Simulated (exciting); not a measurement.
Consider KBr, space group Fm-3m.

```
Br K
1.0
     0.00000    3.30000    3.30000
     3.30000    0.00000    3.30000
     3.30000    3.30000    0.00000
Br K
1 1
Direct
  0.50000 0.50000 0.50000
  0.00000 0.00000 0.00000
```

Absorber: atom 1, with 6 K at 3.30 Å (octahedral, site symmetry m-3m). Method: exciting, all-electron LAPW+lo, PBE, exchange and screened direct term (singlet BSE), 4×4×4 shifted k points, 31 conduction bands, |G+q| up to 3 bohr⁻¹, full RPA screening with nempty = 57, Lorentzian half width 1.26 eV.

Q: What does the Br K spectrum look like, and is there a bound core exciton?

Bound core exciton? Undecided on this mesh: the first bright state (over 5 % of the brightest) lies at -0.42 eV from the Kohn–Sham onset and at -0.71 eV from the lowest bare transition of its own mesh; weaker or dark states reach down to -1.36 eV. Maxima (height): 0.6 eV (1.00), 11.6 eV (0.50) and 17.3 eV (0.41).

Energy from the Kohn–Sham onset, core level to the lowest empty state found on the meshes used; Im ε in relative units:

```tsv
E (eV)	Im ε
-9.5	0.03
-9.0	0.03
-8.5	0.03
-8.0	0.04
-7.5	0.04
-7.0	0.04
-6.5	0.05
-6.0	0.06
-5.5	0.06
-5.0	0.07
-4.5	0.09
-4.0	0.10
-3.5	0.12
-3.0	0.15
-2.5	0.19
-2.0	0.25
-1.5	0.35
-1.0	0.49
-0.5	0.68
0.0	0.88
0.5	0.99
1.0	0.97
1.5	0.89
2.0	0.81
2.5	0.77
3.0	0.75
3.5	0.74
4.0	0.70
4.5	0.64
5.0	0.58
5.5	0.51
6.0	0.44
6.5	0.38
7.0	0.35
7.5	0.33
8.0	0.35
8.5	0.39
9.0	0.42
9.5	0.45
10.0	0.46
10.5	0.47
11.0	0.49
11.5	0.50
12.0	0.49
12.5	0.46
13.0	0.43
13.5	0.41
14.0	0.40
14.5	0.40
15.0	0.39
15.5	0.39
16.0	0.39
16.5	0.40
17.0	0.41
17.5	0.41
18.0	0.39
18.5	0.37
19.0	0.35
19.5	0.33
20.0	0.30
20.5	0.28
21.0	0.26
21.5	0.24
22.0	0.23
```

With 64 k points the binding energies are rough, and fine structure above the first lines is partly noise of the mesh. The kernel cutoff is low for a compact core orbital, so the effect of exchange is a lower bound. The zero comes from the unshifted 4×4×4 ground-state mesh; it is exact only where the band minimum lies on that mesh. The Kohn–Sham onset, 13309 eV, is no photon energy: the scale needs a rigid shift. No quasiparticle correction widens the gap or stretches the bands. Vibrations and energy-dependent lifetimes are left out. The structure is a published determination, not relaxed.

Wall times in the study that this comes from, which may hold more runs than are used here (exciting, PBE, LAPW, KBr, 2 atoms, k-mesh 4×4×4), all on 2 MPI ranks of Intel Xeon at 2.70GHz, shared host:

| run | empty bands | runs | wall time |
| --- | --- | --- | --- |
| SCF | – | 2 | 20 to 22 s each |
| core-level BSE | 31 | 1 | 43 min |

Each time is that of one step. Some steps read the files of earlier runs, which need not all be listed here.

[Banner, clock and machine lines of the logs are left out without a mark of their own.]

[Logs are printed without paths, hosts, clocks, repeated set-up lines and the standing remarks that a program may print on its own settings, such as how far it seeks lower states.]

[Hosts, paths, dates, database ids (printed as entryN), source tags and the programs' standing remarks are cut or masked in the printed files.]
